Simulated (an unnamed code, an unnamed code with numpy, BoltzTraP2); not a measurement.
# Strain and the band edges of BaO2, part 2 of 2

Wanted: volume and shear deformation potentials of BaO2, with elastic constants from the same runs. The cell was relaxed beforehand at this level; its volume lies 5.5 % under that of the starting entry.

unnamed code; DFT LDA, scalar-relativistic, plane waves, PAW.

So far. Step 5 (Strained cell: uniform, -0.5 %): The pressure is 1.42 GPa.

### Step 9. Strained cell: along z, -0.5 %

The same strain reversed: the difference of the two runs gives the linear term.

input.yaml

```yaml
crystal:
  lattice:
    - [-1.8668872952, 1.8668872952, 3.3034394447]
    - [1.8668872952, -1.8668872952, 3.3034394447]
    - [1.8668872952, 1.8668872952, -3.3034394447]
  atoms:
    - { symbol: Ba, position: [0.0, 0.0, 0.0] }
    - { symbol: O, position: [0.3907543551, 0.3907543551, 0.0] }
    - { symbol: O, position: [0.6092456449, 0.6092456449, 0.0] }
kpoints:
  mp_grid: { grid: [8, 8, 8] }
hamiltonian:
  xc: lda
scf:
  occupations: { method: gaussian, width: 0.01 }
  n_extra_bands: 7
output:
  forces: true
  stress: true
  eigenvalues: true
  eigenstates: { kpoints: [[0.5, 0.5, 0.5], [0.5, 0.5, 0.5]] }
  write_potential: true
  volumetric_format: npy
relax:
  adjacent_minimum: "off"
  f_tol: 0.002
  max_steps: 30
```

The run is started by

```
> dft run input.yaml --threads 2 --pin off --max-ram 5120MiB --backend cpu --events-out ev --progress --plain --runs-dir out
```

Numbers of over 12 decimals in the logs are rounded to 6 here.

The log of the run:

```text
[...]
Crystal: 3 atoms, lattice volume = 46.053 Å³
Basis set: ecut = 420 eV, 887 PW (Γ)
Bands: 18, of which v1, the nominal top of the filled ones, is band 11 counted from 1 (10 counted from 0)
Symmetry: 16 space group operations
[...]
k-points: 59 of 512
[...]
k-point 58: bands = [... 7 lower, 5.5769, 5.5769, 9.2255, 9.2255, 11.1408, 13.9358, 15.4452, 17.4125, ... 3 higher]
--- Relaxed structure (4 steps of the walk, 4 accepted, 0 SCFs on fresh bases) ---
  F+E_penalty+E_count = -6891.04984401 eV   max|allowed force component| = 7.744e-4 eV/Å
  atoms:
    - { symbol: Ba, position: [0, 0, 0] }
    - { symbol: O, position: [0.390322, 0.390322, 0] }
    - { symbol: O, position: [0.609678, 0.609678, 0] }
[key lines of the parts left out:]
SCF converged after 6 iterations
Free energy (F): -6891.049844 eV
Fermi energy:    10.183176 eV
P = ⅓ Tr σ = 0.4627 GPa (4.627 kbar)
```

The job ended after 4.8 s (2 threads of Arm Neoverse V2, shared host; peak memory 0.34 GiB).

From the run's Fermi level; bands 1 to 11 are filled. Levels at the listed points:

| k1 | k2 | k3 | band 9 (eV) | band 10 (eV) | band 11 (eV) | band 12 (eV) | band 13 (eV) | band 14 (eV) |
| --- | --- | --- | --- | --- | --- | --- | --- | --- |
| 0.5 | 0.5 | 0.5 | -4.606 | -0.9577 | -0.9577 | 0.9576 | 3.753 | 5.262 |
| 0.5 | 0.5 | 0.5 | -4.606 | -0.9577 | -0.9577 | 0.9576 | 3.753 | 5.262 |

### Step 10. Deformation potentials

Levels of different cells share no zero. Differences between bands need none; single edges are taken against the potential at the nuclei.

This step: DFT LDA, scalar-relativistic, plane waves, PAW (unnamed code with numpy post-processing).

Numbers from this step:

```yaml
modulus_for_uniform_scaling_voigt: 91 GPa
conduction_volume_potential: 2.104 eV, from the electrostatic potential at the nuclei
valence_volume_potential: 1.841 eV, from the electrostatic potential at the nuclei
longitudinal_constants: 150.4, 150.4, 188.3 GPa, along x, y and z of the run's Cartesian frame, ions relaxed
effective_acoustic_potentials: 2.34, 2.42 eV, electrons and holes, as the scattering model takes them: the volume part, with a shear part where a uniaxial potential or b and d were obtained; below cubic symmetry the r.m.s. over the strain directions that were run, each counted once
bulk_modulus: 91 GPa
volume_deformation_potential_of_the_gap: 0.263 eV, dE_gap/dlnV
pressure_coefficient_of_the_gap: -3.5 meV/GPa
```

Central differences at +-0.005; hydro per unit volume strain; mean over a degenerate set; potential at the nuclei: smooth potential under a Gaussian of 0.2 Å, mean over atoms; neither reference gives absolute potentials. Deformation, by row:

```
strain        band  point  kx (Å⁻¹)  ky (Å⁻¹)  kz (Å⁻¹)  dE/d(strain), from the electrostatic potential at the nuclei (eV)  the same from the deepest semicore band (eV)  lowest branch less the mean (eV)  highest branch less the mean (eV)
 hydro  conduction      M         0         0    -0.946                                                              2.104                                             -                                 -                                  -
 hydro     valence      M         0         0    -0.946                                                              1.841                                             -                                 0                                  0
    xx  conduction      M         0         0    -0.946                                                              1.743                                             -                                 -                                  -
    xx     valence      M         0         0    -0.946                                                              3.167                                             -                            -1.089                              1.089
    zz  conduction      M         0         0    -0.946                                                              2.819                                             -                                 -                                  -
    zz     valence      M         0         0    -0.946                                                             -0.689                                             -                                 0                                  0
```

One per cent more volume, by uniform scaling, moves the gap of 1.93 eV by +3 meV.

### Step 11. Results

```
modulus for uniform scaling (Voigt)     : 91 GPa
conduction volume potential             : 2.104 eV, from the electrostatic potential at the nuclei
valence volume potential                : 1.841 eV, from the electrostatic potential at the nuclei
longitudinal constants                  : 150.4, 150.4, 188.3 GPa, along x, y and z of the run's Cartesian frame, ions relaxed
effective acoustic potentials           : 2.34, 2.42 eV, electrons and holes, as the scattering model takes them: the volume part, with a shear part where a uniaxial potential or b and d were obtained; below cubic symmetry the r.m.s. over the strain directions that were run, each counted once
bulk modulus                            : 91 GPa
volume deformation potential of the gap : 0.263 eV, dE_gap/dlnV
pressure coefficient of the gap         : -3.5 meV/GPa
```

In words: The gap changes by 0.26 eV per unit of uniform volume strain, and by -4 meV per GPa of hydrostatic pressure. The gap hardly moves with uniform scaling of the cell. Differences between bands need no reference. Shifts of a single edge depend on the reference, and the one used here is not absolute. Spin–orbit coupling is left out, which can shift and split bands of the heavier elements. Heavy hole masses rest on level differences of a few meV, which the changing plane-wave count disturbs at this cutoff; they can be off by a quarter. Below cubic symmetry pressure strains the axes unequally, so the pressure coefficient is built from the potentials along the axes and differs from −a/B.

[Launcher and loader lines and one remark on files are left out of these logs.]

[Logs are printed without paths, hosts, clocks, repeated set-up lines and the standing remarks that a program may print on its own settings, such as how far it seeks lower states.]

[Hosts, paths, dates, database ids (printed as entryN), source tags and the programs' standing remarks are cut or masked in the printed files.]
